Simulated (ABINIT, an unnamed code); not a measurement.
# A GW chain in ABINIT: BaZrSe3 (P1)

Wanted: ground state, empty states, screening and self-energy for BaZrSe3 (P1).

Method: PBEsol and many-body steps on it, plane waves, in ABINIT 10.8.3.

Report form: the programs' logs are mostly left out.

## 1. The starting structure

The structure is triclinic, space group P1 (No. 1). Conventional cell: a = 5.287 Å, b = 5.296 Å, c = 5.309 Å, α = 89.89°, β = 89.91°, γ = 89.96°. Nearest to Ba lie 12 Se at 3.63 to 3.88 Å. Zr has 6 Se at 2.57 to 2.75 Å nearest. Nearest to Se lie 2 Zr at 2.61 to 2.70 Å and 4 Ba at 3.69 to 3.80 Å. Se has 2 Zr at 2.62 to 2.69 Å and 4 Ba at 3.63 to 3.88 Å nearest. Nearest to Se lie 2 Zr at 2.57 to 2.75 Å and 4 Ba at 3.71 to 3.77 Å. Farther neighbours and most contacts between anions are not listed.

Coordinates:

```cif
data_structure
_symmetry_space_group_name_H-M 'P1'
_symmetry_Int_Tables_number 1
_cell_length_a 5.2874
_cell_length_b 5.2964
_cell_length_c 5.3095
_cell_angle_alpha 89.891
_cell_angle_beta 89.914
_cell_angle_gamma 89.961
_cell_volume 148.69
loop_
_atom_site_label
_atom_site_type_symbol
_atom_site_symmetry_multiplicity
_atom_site_Wyckoff_symbol
_atom_site_fract_x
_atom_site_fract_y
_atom_site_fract_z
_atom_site_occupancy
Ba1 Ba 1 a 0.99864 0.99848 0.99867 1
Zr1 Zr 1 a 0.47658 0.49007 0.47673 1
Se1 Se 1 a 0.48832 0.99851 0.50269 1
Se2 Se 1 a 0.98384 0.51164 0.51854 1
Se3 Se 1 a 0.49261 0.50131 0.99337 1
```

The cell and positions are those that the Materials Project relaxed with its own functionals (PBE, PBE+U or r2SCAN), kept fixed. Spin-orbit coupling is left out unless a step names it.

## 2. Ground state

This step: ABINIT 10.8.3; DFT, PBEsol, plane waves, norm-conserving pseudopotentials.

The ground-state density comes first.

File run.abi:

```
acell 3*1.0 Angstrom
rprim 
  5.287383000000 -0.000000000000 -0.000000000000
  0.003576000000 5.296392000000 -0.000000000000
  0.007950000000 0.010054000000 5.309462000000
ntypat 3
znucl 56 40 34
natom 5
typat 1 2 3 3 3
xred 
  0.998643000000 0.998478000000 0.998673000000
  0.476578000000 0.490069000000 0.476727000000
  0.488317000000 0.998506000000 0.502693000000
  0.983845000000 0.511636000000 0.518540000000
  0.492614000000 0.501310000000 0.993370000000
pp_dirpath "pseudos"
pseudos "Ba.upf, Zr.upf, Se.upf"
ecut 48
ngkpt 4 4 4
nshiftk 1
shiftk 0 0 0
kptopt 1
chksymbreak 0
nband 53
occopt 1
tolvrs 1e-10
nstep 60
prtwf 0
optforces 0
optstress 0
indata_prefix "in"
outdata_prefix "out"
tmpdata_prefix "tmp"
```

On the command line:

```
$ OMP_NUM_THREADS=1 mpirun -n 8 abinit run.abi > log
```

Run time: 5.2 min. Hardware: 8 MPI ranks of AMD EPYC 7R43, shared host; peak memory 1.4 GiB; 42 min of CPU time.

This step gave:

```yaml
total_energy: -29748.8748 eV
gap: 0.1584 eV
k_of_the_valence_top: 0.5, 0.5, 0.5
k_of_the_conduction_bottom: 0, 0, 0
least_direct_gap: 0.6966 eV
```

The gap is indirect, with the least direct gap 0.54 eV higher.

## 3. Bands along the symmetry lines

Levels along a band path, at the cheap level, show where the edges lie and whether the meshes to come will hold them.

File run.abi:

```
acell 3*1.0 Angstrom
rprim 
  5.287383000000 -0.000000000000 -0.000000000000
  0.003576000000 5.296392000000 -0.000000000000
  0.007950000000 0.010054000000 5.309462000000
ntypat 3
znucl 56 40 34
natom 5
typat 1 2 3 3 3
xred 
  0.998643000000 0.998478000000 0.998673000000
  0.476578000000 0.490069000000 0.476727000000
  0.488317000000 0.998506000000 0.502693000000
  0.983845000000 0.511636000000 0.518540000000
  0.492614000000 0.501310000000 0.993370000000
pp_dirpath "pseudos"
pseudos "Ba.upf, Zr.upf, Se.upf"
ecut 48
iscf -2
irdden 1
kptopt 0
nkpt 60
kpt 
  0.00000000 0.00000000 0.00000000
  0.00000000 -0.06250000 0.00000000
  0.00000000 -0.12500000 0.00000000
  0.00000000 -0.18750000 0.00000000
  0.00000000 -0.25000000 0.00000000
  0.00000000 -0.31250000 0.00000000
  0.00000000 -0.37500000 0.00000000
  0.00000000 -0.43750000 0.00000000
  0.00000000 -0.50000000 0.00000000
  -0.50000000 0.00000000 0.00000000
  -0.43750000 0.00000000 0.00000000
  -0.37500000 0.00000000 0.00000000
  -0.31250000 0.00000000 0.00000000
  -0.25000000 0.00000000 0.00000000
  -0.18750000 0.00000000 0.00000000
  -0.12500000 0.00000000 0.00000000
  -0.06250000 0.00000000 0.00000000
  0.00000000 0.00000000 0.00000000
  0.00000000 0.00000000 -0.06250000
  0.00000000 0.00000000 -0.12500000
  0.00000000 0.00000000 -0.18750000
  0.00000000 0.00000000 -0.25000000
  0.00000000 0.00000000 -0.31250000
  0.00000000 0.00000000 -0.37500000
  0.00000000 0.00000000 -0.43750000
  0.00000000 0.00000000 -0.50000000
  -0.50000000 -0.50000000 -0.50000000
  -0.43750000 -0.43750000 -0.43750000
  -0.37500000 -0.37500000 -0.37500000
  -0.31250000 -0.31250000 -0.31250000
  -0.25000000 -0.25000000 -0.25000000
  -0.18750000 -0.18750000 -0.18750000
  -0.12500000 -0.12500000 -0.12500000
  -0.06250000 -0.06250000 -0.06250000
  0.00000000 0.00000000 0.00000000
  -0.06250000 0.00000000 -0.06250000
  -0.12500000 0.00000000 -0.12500000
  -0.18750000 0.00000000 -0.18750000
  -0.25000000 0.00000000 -0.25000000
  -0.31250000 0.00000000 -0.31250000
  -0.37500000 0.00000000 -0.37500000
  -0.43750000 0.00000000 -0.43750000
  -0.50000000 -0.00000000 -0.50000000
  0.00000000 -0.50000000 -0.50000000
  0.00000000 -0.43750000 -0.43750000
  0.00000000 -0.37500000 -0.37500000
  0.00000000 -0.31250000 -0.31250000
  0.00000000 -0.25000000 -0.25000000
  0.00000000 -0.18750000 -0.18750000
  0.00000000 -0.12500000 -0.12500000
  0.00000000 -0.06250000 -0.06250000
  0.00000000 0.00000000 0.00000000
  -0.06250000 -0.06250000 0.00000000
  -0.12500000 -0.12500000 0.00000000
  -0.18750000 -0.18750000 0.00000000
  -0.25000000 -0.25000000 0.00000000
  -0.31250000 -0.31250000 0.00000000
  -0.37500000 -0.37500000 0.00000000
  -0.43750000 -0.43750000 0.00000000
  -0.50000000 -0.50000000 -0.00000000
istwfk *1
nband 54
nbdbuf 2
tolwfr 1e-08
nstep 40
prtwf 0
prtvol 0
indata_prefix "in"
outdata_prefix "out"
tmpdata_prefix "tmp"
```

Elapsed: 3.9 min, on 8 MPI ranks; peak memory 1.6 GiB; 31 min of CPU time.

Numbers from this step:

```yaml
gap: 0.1584 eV
k_of_the_valence_top: -0.5, -0.5, -0.5
k_of_the_conduction_bottom: 0, 0, 0
least_direct_gap: 0.6966 eV
```

The gap is 0.158 eV, as in the run before at this level.

Electronic bands along the path, in eV, zero at the top of the highest filled band:

```
    point  band 44  band 45  band 46  band 47  band 48  band 49  band 50  band 51
        Γ    -1.26    -0.79    -0.61    -0.54     0.16     0.29     0.54     1.85
  halfway    -1.77    -1.65    -1.01    -0.80     0.50     1.29     1.37     2.16
        X    -2.45    -1.96    -1.12    -0.91     0.58     2.19     2.25     2.29
jump to Y    -2.41    -1.99    -1.04    -0.90     0.43     2.09     2.13     2.30
  halfway    -1.72    -1.65    -0.91    -0.79     0.35     1.20     1.35     2.09
        Γ    -1.26    -0.79    -0.61    -0.54     0.16     0.29     0.54     1.85
  halfway    -1.79    -1.68    -0.84    -0.76     0.29     1.35     1.43     2.13
        Z    -2.40    -1.99    -0.93    -0.85     0.37     2.17     2.27     2.32
jump to R    -3.58    -0.04    -0.03     0.00     2.34     2.53     2.61     3.01
  halfway    -2.82    -1.06    -1.04    -0.71     1.39     1.51     1.55     3.20
        Γ    -1.26    -0.79    -0.61    -0.54     0.16     0.29     0.54     1.85
  halfway    -1.83    -1.51    -1.39    -0.89     1.21     1.34     1.43     2.47
        T    -2.16    -1.87    -1.85    -0.14     2.13     2.20     2.20     2.56
jump to U    -2.03    -1.89    -1.83    -0.16     2.18     2.21     2.24     2.66
  halfway    -1.87    -1.50    -1.40    -0.89     1.31     1.36     1.45     2.54
        Γ    -1.26    -0.79    -0.61    -0.54     0.16     0.29     0.54     1.85
  halfway    -1.90    -1.53    -1.33    -0.86     1.15     1.38     1.39     2.47
        V    -2.18    -1.90    -1.88    -0.12     2.13     2.18     2.23     2.47
```

## 4. Empty states on the mesh, 2×2×2 mesh, 162 bands

The sums over transitions need many empty states on a uniform mesh; this step solves for them.

File run.abi:

```
acell 3*1.0 Angstrom
rprim 
  5.287383000000 -0.000000000000 -0.000000000000
  0.003576000000 5.296392000000 -0.000000000000
  0.007950000000 0.010054000000 5.309462000000
ntypat 3
znucl 56 40 34
natom 5
typat 1 2 3 3 3
xred 
  0.998643000000 0.998478000000 0.998673000000
  0.476578000000 0.490069000000 0.476727000000
  0.488317000000 0.998506000000 0.502693000000
  0.983845000000 0.511636000000 0.518540000000
  0.492614000000 0.501310000000 0.993370000000
pp_dirpath "pseudos"
pseudos "Ba.upf, Zr.upf, Se.upf"
ecut 48
ngkpt 2 2 2
nshiftk 1
shiftk 0 0 0
kptopt 1
chksymbreak 0
iscf -2
irdden 1
istwfk *1
nband 162
nbdbuf 14
tolwfr 1e-09
nstep 60
prtvol 0
indata_prefix "in"
outdata_prefix "out"
tmpdata_prefix "tmp"
```

Elapsed: 2.3 min, on 8 MPI ranks; peak memory 1.1 GiB; 19 min of CPU time.

Numbers from this step:

```
gap                                                           : 0.1584 eV
k of the valence top                                          : 0.5, 0.5, 0.5
k of the conduction bottom                                    : 0, 0, 0
least direct gap                                              : 0.6966 eV
k points computed                                             : 8
lowest point of the top converged band, above the valence top : 36.61 eV
```

On this mesh the gap is 0.158 eV.

## 5. Screening, 2×2×2 mesh, 148 bands, screening to 98 eV

The RPA dielectric matrix is built and inverted for each q.

This step: RPA screening on PBEsol, plane waves, norm-conserving pseudopotentials.

Changes to run.abi since step 4:

```diff
@@ -23,10 +23,11 @@
 chksymbreak 0
-iscf -2
-irdden 1
 istwfk *1
-nband 162
-nbdbuf 14
-tolwfr 1e-09
-nstep 60
-prtvol 0
+occopt 1
+irdwfk 1
+optdriver 3
+nband 148
+ecuteps 3.6
+inclvkb 2
+awtr 1
+symchi 1
 indata_prefix "in"
```

Elapsed: 1.9 min, on 8 MPI ranks; peak memory 5.8 GiB.

This step gave:

* ε∞ with local fields, on this mesh, along the program's q direction: 24.46
* the same without local fields: 31.14
* plasma frequency: 29.52 eV
* plane waves in the screening matrix: 341

Local fields lower ε∞ by 21 %. On a Γ-centred mesh this coarse the value itself is usually too large, while a short band sum pulls it down.

## 6. Self-energy, 2×2×2 mesh, 148 bands, screening to 98 eV

The self-energy is evaluated for the states that the input lists, and the levels follow from it, in one-shot runs by the linearised quasiparticle equation.

This step: G0W0 on PBEsol, plane waves, norm-conserving pseudopotentials.

Changes to run.abi since step 5:

```diff
@@ -26,8 +26,17 @@
 irdwfk 1
-optdriver 3
+optdriver 4
 nband 148
+gwcalctyp 0
+ecutsigx 48
+symsigma 1
+nkptgw 2
+kptgw 
+  0.5000000000 0.5000000000 0.5000000000
+  0.0000000000 0.0000000000 0.0000000000
+bdgw 
+  46 49
+  46 49
 ecuteps 3.6
-inclvkb 2
-awtr 1
-symchi 1
+irdscr 1
+ppmodel 1
 indata_prefix "in"
```

It took 21 s on 8 MPI ranks; peak memory 3.4 GiB; 2.8 min of CPU time.

This step gave:

```yaml
g0w0_gap_on_the_points_computed: 0.7630 eV
starting_gap_on_the_mesh: 0.1584 eV
k_of_the_valence_top: 0.5, 0.5, 0.5
k_of_the_conduction_bottom: 0, 0, 0
z_at_the_valence_top: 0.785
z_at_the_conduction_bottom: 0.789
least_direct_g0w0_gap_on_the_computed_points: 1.321 eV
```

The gap on the mesh goes from 0.16 eV to 0.76 eV, a correction of +0.60 eV.

Limits: finite bands, cutoff and mesh; model gap, bands may invert with spin-orbit coupling; no spin-orbit coupling; coarse k mesh. v1 is the top filled band, c1 the lowest empty one. The levels before and after the correction (eV, zero at the valence-band top of each column):

```
           conduction bottom  valence top
Kohn-Sham               0.16         0.00
     G0W0               0.76         0.00
```

```
                      level  energy (eV)
Kohn-Sham  (0.5 0.5 0.5) v2       -0.033
Kohn-Sham  (0.5 0.5 0.5) v1        0.000
Kohn-Sham  (0.5 0.5 0.5) c1        2.343
Kohn-Sham  (0.5 0.5 0.5) c2        2.534
Kohn-Sham              Γ v2       -0.607
Kohn-Sham              Γ v1       -0.538
Kohn-Sham              Γ c1        0.158
Kohn-Sham              Γ c2        0.288
     G0W0  (0.5 0.5 0.5) v2       -0.038
     G0W0  (0.5 0.5 0.5) v1        0.000
     G0W0  (0.5 0.5 0.5) c1        3.033
     G0W0  (0.5 0.5 0.5) c2        3.317
     G0W0              Γ v2       -0.611
     G0W0              Γ v1       -0.558
     G0W0              Γ c1        0.763
     G0W0              Γ c2        0.882
```

## 7. Where the time went

Times are wall times on 8 MPI ranks of AMD EPYC 7R43, shared host, good to a factor of about two.

```
                          step     time  share  memory (GiB)
                  ground state  5.2 min   38 %           1.4
bands along the symmetry lines  3.9 min   28 %           1.6
      empty states on the mesh  2.3 min   17 %           1.1
                     screening  1.9 min   14 %           5.8
                   self-energy     21 s    3 %           3.4
```

## 8. Results

```yaml
pbesol_gap: 0.16 eV, indirect
g0w0_gap_on_the_mesh: 0.76 eV
gw_settings: 2×2×2 mesh, 148 bands, screening to 98 eV, Godby-Needs plasmon pole
known_limits: not at the basis limit; no spin-orbit coupling; coarse k mesh
```

**Reading.** G0W0 moves the gap on the mesh from 0.16 eV to 0.76 eV (+0.60 eV), with Z of 0.79 and 0.79 at the edges. Local fields lower the RPA ε∞ on this mesh from 31.14 to 24.46; a Γ-centred mesh this coarse tends to raise both, most where the direct gap is narrow, while a short band sum lowers them. Only 2 of the mesh's irreducible points were corrected, so a valley elsewhere could overtake. Bands and cutoff are finite, so the gap is not at the basis limit. The miss can reach some tenths of an eV and take either sign; the mesh is an error of its own. In the G0W0 run levels were corrected at 2 k points alone, so a gap called «on the mesh» is the least over those, and an edge elsewhere would be missed. The 2×2×2 mesh is coarse for this cell, which bears on the long-range parts of exchange and screening. The many-body steps are scalar-relativistic: spin-orbit coupling is not in them.

[Paths, hosts, dates, memory and timing lines, banners, echoed tables and standing remarks are left out of the program output.]

[Logs are printed without paths, hosts, clocks, repeated set-up lines and the standing remarks that a program may print on its own settings, such as how far it seeks lower states.]

[Runs of the session that timed out or met a known fault of the program may be left out.]

[Hosts, paths, dates, database ids (printed as entryN), source tags and the programs' standing remarks are cut or masked in the printed files.]

[G0W0 gaps are taken among the corrected bands and points alone; a level outside them can change the order at an edge.]

[Where the unnamed code stands beside ABINIT at settings called matched, ABINIT's density can come from a denser mesh and the files from another edition; pairs whose starting gaps differed by over 0.03 eV were left out, so agreement reads better than it is.]
